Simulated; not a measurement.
# The complex Al_C-Si_C in C (Fd-3m) at charge 0

How does the lattice of C (Fd-3m) respond to Al_C-Si_C at charge 0, and which states lie at the filling edge? The model is a cell of 128 host atoms with 2 C taken out and 1 Al and 1 Si put in.

Method: plane-wave PAW DFT, PBEsol; relaxation and single points of a defect supercell.

### Step 1. Set-up

The cell holds 128 atoms: 126 C, 1 Si and 1 Al. Cell: a = 10.052 Å, b = 10.052 Å, c = 10.052 Å, α = 60.0°, β = 60.0°, γ = 60.0°. It derives from C (space group Fd-3m). Nearest the centre at fractional (0.406, 0.531, 0.531): Si54 at 0.77 Å, Al85 at 0.77 Å, C55 at 1.94 Å, C53 at 1.94 Å, C84 at 1.94 Å, C86 at 1.94 Å, C78 at 1.94 Å, C61 at 1.94 Å.

The host's dielectric constants go in as inputs: 5.87 for the electrons alone, 5.87 with the ions, from a response run on this crystal (DFPT, PBEsol) at that run's own cell.

The cell's shortest repeat is 10.1 Å.

Spin is on, and the cell's moment is fixed at 1 μB.

### Step 2. Geometry, PBEsol

Each atom starts 0.05 Å or so off its site in a random direction: a symmetric start keeps its symmetry, and would miss off-centre moves and Jahn–Teller distortions. Forces are taken at one point at (¼, ¼, ¼). The electron count is odd, so at least one spin is unpaired; this run locks the moment at 1 μB.

q0_M1.relax/input.yaml

```yaml
crystal:
  lattice:
    - [0.0, 7.10752372, 7.10752372]
    - [7.10752372, 0.0, 7.10752372]
    - [7.10752372, 7.10752372, 0.0]
  atoms:
    - { symbol: C, position: [0.0, 0.0, 0.0] }
    - { symbol: C, position: [0.0625, 0.0625, 0.0625] }
[... 19 atom lines left out ...]
    - { symbol: C, position: [0.0625, 0.5625, 0.5625] }
    - { symbol: C, position: [0.0, 0.5, 0.75] }
    - { symbol: C, position: [0.0625, 0.5625, 0.8125] }
[... 4 atom lines left out ...]
    - { symbol: C, position: [0.0, 0.75, 0.5] }
    - { symbol: C, position: [0.0625, 0.8125, 0.5625] }
    - { symbol: C, position: [0.0, 0.75, 0.75] }
[... 3 atom lines left out ...]
    - { symbol: C, position: [0.25, 0.0, 0.25] }
[... 1 atom line left out ...]
    - { symbol: C, position: [0.25, 0.0, 0.5] }
[... 3 atom lines left out ...]
    - { symbol: C, position: [0.25, 0.25, 0.0] }
[... 4 atom lines left out ...]
    - { symbol: C, position: [0.3125, 0.3125, 0.5625] }
    - { symbol: C, position: [0.25, 0.25, 0.75] }
    - { symbol: C, position: [0.3125, 0.3125, 0.8125] }
    - { symbol: C, position: [0.25, 0.5, 0.0] }
[... 2 atom lines left out ...]
    - { symbol: C, position: [0.3125, 0.5625, 0.3125] }
    - { symbol: C, position: [0.25, 0.5, 0.5] }
    - { symbol: Si, position: [0.3125, 0.5625, 0.5625] }
    - { symbol: C, position: [0.25, 0.5, 0.75] }
    - { symbol: C, position: [0.3125, 0.5625, 0.8125] }
[... 2 atom lines left out ...]
    - { symbol: C, position: [0.25, 0.75, 0.25] }
    - { symbol: C, position: [0.3125, 0.8125, 0.3125] }
    - { symbol: C, position: [0.25, 0.75, 0.5] }
    - { symbol: C, position: [0.3125, 0.8125, 0.5625] }
    - { symbol: C, position: [0.25, 0.75, 0.75] }
[... 8 atom lines left out ...]
    - { symbol: C, position: [0.5625, 0.0625, 0.8125] }
[... 3 atom lines left out ...]
    - { symbol: C, position: [0.5625, 0.3125, 0.3125] }
    - { symbol: C, position: [0.5, 0.25, 0.5] }
    - { symbol: C, position: [0.5625, 0.3125, 0.5625] }
    - { symbol: C, position: [0.5, 0.25, 0.75] }
    - { symbol: C, position: [0.5625, 0.3125, 0.8125] }
[... 2 atom lines left out ...]
    - { symbol: C, position: [0.5, 0.5, 0.25] }
    - { symbol: C, position: [0.5625, 0.5625, 0.3125] }
    - { symbol: Al, position: [0.5, 0.5, 0.5] }
    - { symbol: C, position: [0.5625, 0.5625, 0.5625] }
    - { symbol: C, position: [0.5, 0.5, 0.75] }
    - { symbol: C, position: [0.5625, 0.5625, 0.8125] }
[... 2 atom lines left out ...]
    - { symbol: C, position: [0.5, 0.75, 0.25] }
    - { symbol: C, position: [0.5625, 0.8125, 0.3125] }
    - { symbol: C, position: [0.5, 0.75, 0.5] }
    - { symbol: C, position: [0.5625, 0.8125, 0.5625] }
[... 13 atom lines left out ...]
    - { symbol: C, position: [0.8125, 0.3125, 0.3125] }
    - { symbol: C, position: [0.75, 0.25, 0.5] }
    - { symbol: C, position: [0.8125, 0.3125, 0.5625] }
[... 4 atom lines left out ...]
    - { symbol: C, position: [0.75, 0.5, 0.25] }
    - { symbol: C, position: [0.8125, 0.5625, 0.3125] }
    - { symbol: C, position: [0.75, 0.5, 0.5] }
[... 10 atom lines left out ...]
    - { symbol: C, position: [0.8125, 0.8125, 0.8125] }
  host:
    repeats: [4, 4, 4]
    atoms:
      - { symbol: C, position: [0.0, 0.0, 0.0] }
      - { symbol: C, position: [0.25, 0.25, 0.25] }
basis:
  ecutwfc: 420
  xc_grid: 2
hamiltonian:
  xc: pbesol
  pseudopotentials: { kind: paw, paw: { folder: soft_1 }, xc_functional: pbe }
kpoints:
  mp_grid: { grid: [1, 1, 1], shift: [0.25, 0.25, 0.25] }
magnetization:
  spin_polarized: true
  initial_magnetization: 1
  spin_locking: { lock_magnetization: hard }
scf:
  occupations: { method: fixed }
  max_iter: 60
output:
  forces: true
  charged_corrections:
    epsilon: 5.87
    static_epsilon: 5.87
    defect_position: [0.40625, 0.53125, 0.53125]
relax:
  f_tol: 0.02
  max_steps: 80
  random_displacement: { amplitude: 0.05, seed: 2721 }
checkpoint:
  write: "../q0_M1.relax.run"
  compress: false
  write_wavefunctions: true
  write_every: 100000
```

On the command line:

```bash
dft run input.yaml --threads 4 --pin off --max-ram 7536MiB --backend cpu --events-out ev --progress --plain --runs-dir out
```

Numbers of over 12 decimals in the logs are rounded to 6 here.

The program printed:

```text
[... repeated set-up lines and file paths are left out, and long positions are rounded to six places ...]
Engine: dft, aarch64-unknown-linux-gnu
Pseudopotentials: kind: paw
Pseudopotential: C, paw, valence charge 4, recommended cutoff 420 eV (normal), soft_1/C.paw
Pseudopotential: Si, paw, valence charge 4, recommended cutoff 420 eV (normal), soft_1/Si.paw
Pseudopotential: Al, paw, valence charge 3, recommended cutoff 420 eV (normal), soft_1/Al.paw
Functional definition: PBEsol
  exchange = pbesol_x
  correlation = pbesol_c
Crystal: 128 atoms, lattice volume = 718.100 Å³
Basis set: ecut = 420 eV, 14163 PW (Γ), exchange–correlation on 144×144×144 points (8 copies of the dense FFT grid, shifted against one another)
Bands: 384, of which v1, the nominal top of the filled ones, is band 256 counted from 1 (255 counted from 0)
Symmetry: 1 space group operations
k-points: 1
Non-local potential: C, projectors of the file, l = 0: 2, l = 1: 2, l = 2: 1
Non-local potential: Si, projectors of the file, l = 0: 2, l = 1: 2, l = 2: 1
Non-local potential: Al, projectors of the file, l = 0: 2, l = 1: 2, l = 2: 1
PAW form: soft (Blöchl's): semilocal exchange-correlation on the pseudo side does not see the compensation charge
PAW frozen core: C, regenerated for the run's functional, and the local potential with it (the file was generated under x = pbe(κ = 0.804, μ = 0.219515), c = pbe(β = 0.066725))
PAW frozen core: Si, regenerated for the run's functional, and the local potential with it (the file was generated under x = pbe(κ = 0.804, μ = 0.219515), c = pbe(β = 0.066725))
PAW frozen core: Al, regenerated for the run's functional, and the local potential with it (the file was generated under x = pbe(κ = 0.804, μ = 0.219515), c = pbe(β = 0.066725))
PAW one-centre angular grid: C, 110 points (default); XC on 64 Gauss nodes
PAW one-centre angular grid: Si, 110 points (default); XC on 64 Gauss nodes
PAW one-centre angular grid: Al, 110 points (default); XC on 64 Gauss nodes
Initial density: superposition of atomic densities (chi_scale 0.1, normalization cell, long waves kept (reshape's long-wave potential 0.28 eV rms))
Starting moments: Σ|m| = 1 μB on 128 of 128 sites
Initial wavefunctions: pseudopotential atomic-orbital guess
Functional: x = pbesol(κ = 0.804, μ = 0.123457), c = pbesol(β = 0.046)
SCF iter   1: F=—  HF=-32233.756418 eV  |F-HF|=—  |Δ(HF+E_count)|=         —  Δρ=7.49e-2 (↑7.49e-2 ↓7.43e-2)  dr2=1.47e2  dr2_m=9.11e-3  M=1.000 μB ∫|m|=1.001 μB  β_m=0.30  ethr=3.10e-3  ⟨swp⟩=6.0  Hψ=2608  notcnv=0  defer=252
preconditioner: auto → Resta (q_TF=auto, 2.578 Å⁻¹)  ε∞=4.4  [insulator: Δε(μ)=0.083 eV  Ē_g=17.091 eV  n_scr=180 (ndim 8)  ℏωp=31.3 eV  f_vac=0.000  ε∞_Penn≈4.4]
spin=Collinear: Resta preconditioning applied to the charge; magnetization (m = ρ↑ − ρ↓) channel mixes plain (no charge-response kernel on spin).
SCF iter   2: F=—  HF=-32207.037026 eV  |F-HF|=—  |Δ(HF+E_count)|=    2.67e1  Δρ=5.32e-2 (↑5.32e-2 ↓5.24e-2)  dr2=6.54e1  dr2_m=4.13e-2  M=1.000 μB ∫|m|=1.006 μB  β_m=0.61  ethr=3.10e-3  ⟨swp⟩=3.0  Hψ=1109  notcnv=0  defer=252
SCF iter   3: F=—  HF=-32183.619336 eV  |F-HF|=—  |Δ(HF+E_count)|=    2.34e1  Δρ=8.54e-3 (↑7.96e-3 ↓8.54e-3)  dr2=1.51e0  dr2_m=1.76e-2  M=1.000 μB ∫|m|=1.124 μB  β_m=0.68  ethr=3.10e-3  ⟨swp⟩=4.0  Hψ=1835  notcnv=0  defer=253
SCF iter   4: F=—  HF=-32183.381207 eV  |F-HF|=—  |Δ(HF+E_count)|=   2.38e-1  Δρ=2.31e-3 (↑2.18e-3 ↓2.31e-3)  dr2=5.61e-2  dr2_m=2.13e-3  M=1.000 μB ∫|m|=1.097 μB  β_m=0.83  ethr=2.95e-4  ⟨swp⟩=3.5  Hψ=1169  notcnv=0  defer=253
SCF iter   5: F=—  HF=-32183.427363 eV  |F-HF|=—  |Δ(HF+E_count)|=   4.62e-2  Δρ=4.56e-4 (↑4.03e-4 ↓4.56e-4)  dr2=3.87e-3  dr2_m=6.63e-5  M=1.000 μB ∫|m|=1.073 μB  β_m=0.83  ethr=1.10e-5  ⟨swp⟩=3.0  Hψ=922  notcnv=0  defer=253
SCF iter   6: F=—  HF=-32183.427895 eV  |F-HF|=—  |Δ(HF+E_count)|=   5.32e-4  Δρ=9.03e-5 (↑8.87e-5 ↓9.03e-5)  dr2=1.44e-4  dr2_m=2.64e-6  M=1.000 μB ∫|m|=1.070 μB  β_m=0.83  ethr=7.58e-7  ⟨swp⟩=2.0  Hψ=1116  notcnv=0  defer=253
SCF iter   7: F=—  HF=-32183.427954 eV  |F-HF|=—  |Δ(HF+E_count)|=   5.88e-5  Δρ=2.79e-5 (↑2.79e-5 ↓2.79e-5)  dr2=1.22e-5  dr2_m=3.01e-7  M=1.000 μB ∫|m|=1.069 μB  β_m=0.83  ethr=2.82e-8  ⟨swp⟩=2.5  Hψ=1156  notcnv=0  defer=253
SCF iter   8: F=-32183.427958 eV  HF=-32183.427958 eV  |F-HF|=6.67e-8  |Δ(HF+E_count)|=   3.72e-6  Δρ=6.33e-6 (↑5.35e-6 ↓6.33e-6)  dr2=5.56e-7  dr2_m=3.23e-8  M=1.000 μB ∫|m|=1.069 μB  ethr=1.96e-9  ⟨swp⟩=3.5  Hψ=1655  notcnv=0
SCF 1 converged in 8 iterations: F = -32183.427958 eV  dr2 = 5.56e-7
  greatest PAW one-centre occupation: 0.873 electrons in one spin orbital (limit 2), on the Si atom at site 53 (counted from 0), in its partial waves of l = 0
relax step   1: F+E_penalty+E_count = -32183.42795770 eV  Δ(F+E_penalty+E_count) = +0.000e0 eV  max|allowed force component| = 1.645e1 eV/Å  Δτ_max = 0.0000 Å  (8 SCF iters, dr2 threshold 1.00e-5 eV, accepted)
[... the SCF cycles and remarks between the steps are left out from here to the last step ...]
relax step   2: F+E_penalty+E_count = -32202.17927397 eV  Δ(F+E_penalty+E_count) = -1.875e1 eV  max|allowed force component| = 7.884e0 eV/Å  Δτ_max = 0.1815 Å  (6 SCF iters, dr2 threshold 1.00e-4 eV, accepted)
relax step   3: F+E_penalty+E_count = -32207.52314743 eV  Δ(F+E_penalty+E_count) = -5.344e0 eV  max|allowed force component| = 1.519e0 eV/Å  Δτ_max = 0.2000 Å  (6 SCF iters, dr2 threshold 1.00e-4 eV, accepted)
relax step   4: F+E_penalty+E_count = -32207.82619843 eV  Δ(F+E_penalty+E_count) = -3.031e-1 eV  max|allowed force component| = 8.104e-1 eV/Å  Δτ_max = 0.1922 Å  (5 SCF iters, dr2 threshold 1.00e-4 eV, accepted)
relax step   5: F+E_penalty+E_count = -32207.92555227 eV  Δ(F+E_penalty+E_count) = -9.935e-2 eV  max|allowed force component| = 2.692e-1 eV/Å  Δτ_max = 0.0831 Å  (5 SCF iters, dr2 threshold 4.10e-5 eV, accepted)
relax step   6: F+E_penalty+E_count = -32207.95226080 eV  Δ(F+E_penalty+E_count) = -2.671e-2 eV  max|allowed force component| = 2.128e-1 eV/Å  Δτ_max = 0.0742 Å  (5 SCF iters, dr2 threshold 8.00e-6 eV, accepted)
relax step   7: F+E_penalty+E_count = -32207.95216754 eV  Δ(F+E_penalty+E_count) = +9.326e-5 eV  max|allowed force component| = 1.872e-1 eV/Å  Δτ_max = 0.0118 Å  (5 SCF iters, dr2 threshold 5.00e-6 eV, rejected (line search))
relax step   8: F+E_penalty+E_count = -32207.95226093 eV  Δ(F+E_penalty+E_count) = -1.303e-7 eV  max|allowed force component| = 2.128e-1 eV/Å  Δτ_max = 0.0000 Å  (6 SCF iters, accepted)
relax step   9: F+E_penalty+E_count = -32207.95216649 eV  Δ(F+E_penalty+E_count) = +9.444e-5 eV  max|allowed force component| = 1.870e-1 eV/Å  Δτ_max = 0.0117 Å  (4 SCF iters, dr2 threshold 2.83e-5 eV, rejected (line search))
relax step  10: F+E_penalty+E_count = -32207.95511856 eV  Δ(F+E_penalty+E_count) = -2.858e-3 eV  max|allowed force component| = 4.162e-2 eV/Å  Δτ_max = 0.0059 Å  (6 SCF iters, accepted)
SCF iter   1: F=—  HF=-32207.956027 eV  |F-HF|=—  |Δ(HF+E_count)|=         —  Δρ=7.04e-5 (↑7.04e-5 ↓6.62e-5)  dr2=1.13e-4  dr2_m=4.92e-7  M=1.000 μB ∫|m|=1.053 μB  β_m=0.30  ethr=2.64e-7  ⟨swp⟩=4.5  Hψ=1446  notcnv=0  defer=253
SCF iter   2: F=—  HF=-32207.956001 eV  |F-HF|=—  |Δ(HF+E_count)|=   2.60e-5  Δρ=4.85e-5 (↑4.85e-5 ↓4.55e-5)  dr2=4.91e-5  dr2_m=2.60e-7  M=1.000 μB ∫|m|=1.053 μB  β_m=0.60  ethr=2.20e-8  ⟨swp⟩=2.0  Hψ=789  notcnv=0  defer=251
SCF iter   3: F=—  HF=-32207.955295 eV  |F-HF|=—  |Δ(HF+E_count)|=   7.06e-4  Δρ=4.97e-6 (↑4.97e-6 ↓4.87e-6)  dr2=4.31e-7  dr2_m=6.80e-9  M=1.000 μB ∫|m|=1.053 μB  β_m=0.67  ethr=9.61e-9  ⟨swp⟩=3.0  Hψ=914  notcnv=0  defer=251
iter 4 did not close the SCF: its close was put off for a magnetic moment that had not settled (scf_convergence_deferred on its scf_iter line)
SCF iter   4: F=-32207.955295 eV  HF=-32207.955295 eV  |F-HF|=1.25e-8  |Δ(HF+E_count)|=   9.98e-8  Δρ=1.42e-6 (↑1.42e-6 ↓1.34e-6)  dr2=3.44e-8  dr2_m=6.56e-10  M=1.000 μB ∫|m|=1.053 μB  β_m=0.73  ethr=1.96e-11  ⟨swp⟩=4.5  Hψ=1898  notcnv=0
SCF iter   5: F=-32207.955295 eV  HF=-32207.955295 eV  |F-HF|=2.73e-10  |Δ(HF+E_count)|=   5.31e-9  Δρ=3.02e-7 (↑3.02e-7 ↓2.98e-7)  dr2=1.72e-9  dr2_m=3.23e-11  M=1.000 μB ∫|m|=1.053 μB  ethr=6.74e-12  ⟨swp⟩=1.0  Hψ=1922  notcnv=0
SCF 11 converged in 5 iterations: F = -32207.955295 eV  dr2 = 1.72e-9
relax step  11: F+E_penalty+E_count = -32207.95529501 eV  Δ(F+E_penalty+E_count) = -1.765e-4 eV  max|allowed force component| = 1.552e-2 eV/Å  Δτ_max = 0.0013 Å  (5 SCF iters, accepted)
NSCF: frozen V_eff on 1 k-points
the band table was solved once a step of the walk had ended and its energy, with any forces and stress, was formed, with the checks that follow a solve (3559 applications of the Hamiltonian). They found nothing against the state; [...]
SCF converged after 5 iterations
Magnetization: 1.0000 μB (256.0000 up, 255.0000 down)
Absolute magnetization: 1.0541 μB (∫|ρ↑−ρ↓|, with the PAW one-centre terms)
Spin contamination: 0.0014 ħ² per cell (⟨S²⟩ above its minimum at these occupations)
Per-site moments (μB) at R_I (Å): [(1.1679227471344759e-5, 0.633924), (0.000125836, 0.633673), (-1.2813254917698498e-5, 0.633495), [... 125 left out ...]
Free energy (F): -32207.955295 eV
Harris-Foulkes:  -32207.955295 eV  (|F-HF|=2.73e-10)
Internal energy: -32207.955295 eV  (E = F + TS)
E sigma→0 (E₀):  -32207.955295 eV
Fermi energy:    15.837188 (↑ 15.837188, ↓ 14.176699) eV
--- Per-component energies (eV) ---
  E_band       = 2391.390790
  E_kinetic    = 11504.586797
  E_local      = -7095.119268  (includes V_loc(G=0)·N_el)
  E_nonlocal   = 2941.952709
  E_hartree    = 1779.093637
  E_xc         = -6098.513655
  E_vxc        = -7518.044204  (∫ρ·V_xc dr)
  E_paw        = -13070.539449  (= ΣΔE_a)
  E_vpaw       = -1000.175164  (= ΣTr[D̂ρ^β])
  E_aug_tail   = 0.002609  (compensation charges beyond the density's cutoff)
  E_ewald      = -22172.128037
  E_core_change = 2.709361  (= ΣΔE_core)
  E_smearing   = -0.000000  (= −TS)
  E_closure    = 0.000000  (closes the sum)
  Σ components = -32207.955295   (vs F -32207.955295, Δ=0.00e0)
--- Forces (eV/Å), atoms counted from 1 ---
  atom   1  C      0.00056869    -0.00032860     0.00019387
  atom   2  C     -0.00127198     0.00104822     0.00108441
  [... 50 atoms left out ...]
  atom  53  C     -0.01138772    -0.01033024    -0.01051675
  atom  54  Si     0.01552306    -0.00064861     0.01072965
  atom  55  C      0.00256892     0.00269900    -0.00186613
  [... 5 atoms left out ...]
  atom  61  C     -0.00447826     0.00623461    -0.00404604
  [... 16 atoms left out ...]
  atom  78  C     -0.00661928     0.00402225    -0.01543318
  [... 5 atoms left out ...]
  atom  84  C     -0.00243779    -0.00397109     0.00488721
  atom  85  Al     0.00066889     0.00385650     0.00849951
  atom  86  C      0.00777224    -0.00029235     0.00601817
  atom  87  C      0.00455266     0.00382148     0.00075789
  [... 5 atoms left out ...]
  atom  93  C      0.00268538     0.00036646     0.00282146
  [... 35 atoms left out ...]
  max |Σ_I F_I| component: 1.28e-5 eV/Å
--- Band table (eV) ---
  k-point 0 ↑: bands = ["-7.9349", "-7.0801", "-6.5482", "-6.5345", [... 376 left out ...] "24.5610", "24.5726", "24.6127", "24.6203"]
  k-point 0 ↓: bands = ["-7.9284", "-7.0736", "-6.5411", "-6.5268", [... 376 left out ...] "24.5710", "24.5873", "24.6226", "24.6346"]
--- Relaxed structure (11 steps of the walk, 9 accepted, 0 SCFs on fresh bases) ---
  F+E_penalty+E_count = -32207.95529501 eV   max|allowed force component| = 1.552e-2 eV/Å
  atoms:
    - { symbol: C, position: [-0.000674, 0.000172, 0.000125] }
    - { symbol: C, position: [0.061919, 0.062636, 0.062586] }
    [... 50 atoms left out ...]
    - { symbol: C, position: [0.245746, 0.491806, 0.491762] }
    - { symbol: Si, position: [0.323563, 0.558794, 0.558766] }
    - { symbol: C, position: [0.246109, 0.491607, 0.770443] }
    [... 5 atoms left out ...]
    - { symbol: C, position: [0.246104, 0.770511, 0.491548] }
    [... 16 atoms left out ...]
    - { symbol: C, position: [0.564418, 0.279075, 0.578263] }
    [... 5 atoms left out ...]
    - { symbol: C, position: [0.564408, 0.578325, 0.278986] }
    - { symbol: Al, position: [0.582781, 0.472198, 0.472116] }
    - { symbol: C, position: [0.564852, 0.577943, 0.577920] }
    - { symbol: C, position: [0.499427, 0.501627, 0.756454] }
    [... 5 atoms left out ...]
    - { symbol: C, position: [0.499430, 0.756495, 0.501587] }
    [... 35 atoms left out ...]
```

Elapsed: 4.4 min, on 4 threads of Arm Neoverse V2, shared host; peak memory 3.3 GiB; 17 min of CPU time.

Step by step:

```tsv
step	energy less that of the first step (eV)	largest force component (eV/Å)
1	0.0000	16.4525
2	-18.7513	7.8839
3	-24.0952	1.5192
4	-24.3982	0.8104
5	-24.4976	0.2692
6	-24.5243	0.2128
7	-24.5242	0.1872
8	-24.5243	0.2128
9	-24.5242	0.1870
10	-24.5272	0.0416
11	-24.5273	0.0155
```

Relaxation steps 7, 9 were tried and not accepted.

The atoms that moved most (Å, from the sites as typed, ahead of the random displacement, the mean shift of all atoms taken out):

```tsv
atom	dx	dy	dz	length
Al85	-0.394	0.389	0.390	0.677
C84	-0.124	-0.225	0.125	0.286
C78	-0.124	0.125	-0.225	0.286
C86	0.221	0.126	0.125	0.283
C53	-0.115	-0.090	-0.090	0.171
C61	0.087	-0.089	0.117	0.171
C55	0.087	0.117	-0.088	0.171
Si54	-0.051	0.051	0.051	0.089
```

The largest force component ends at 0.0155 eV/Å, within the tolerance of 0.02 eV/Å. The energy fell by 24.53 eV, counted from the randomly displaced start.

The atoms nearest to the centre after the run:

```tsv
atom	distance (Å)
Si54	0.679
Al85	1.449
C55	2.084
C61	2.085
C53	2.087
C86	2.167
C78	2.168
C84	2.168
```

[end of part 1 of 2]

[Logs are printed without paths, hosts, clocks, repeated set-up lines and the standing remarks that a program may print on its own settings, such as how far it seeks lower states.]

[Hosts, paths, dates, database ids (printed as entryN), source tags and the programs' standing remarks are cut or masked in the printed files.]

[A defect's name tells the site on which it was built; relaxed atoms can leave that site.]

[For some hosts the program warned that the k-mesh of the response run may be too coarse for force constants and the static dielectric constant; such warnings are not shown here.]
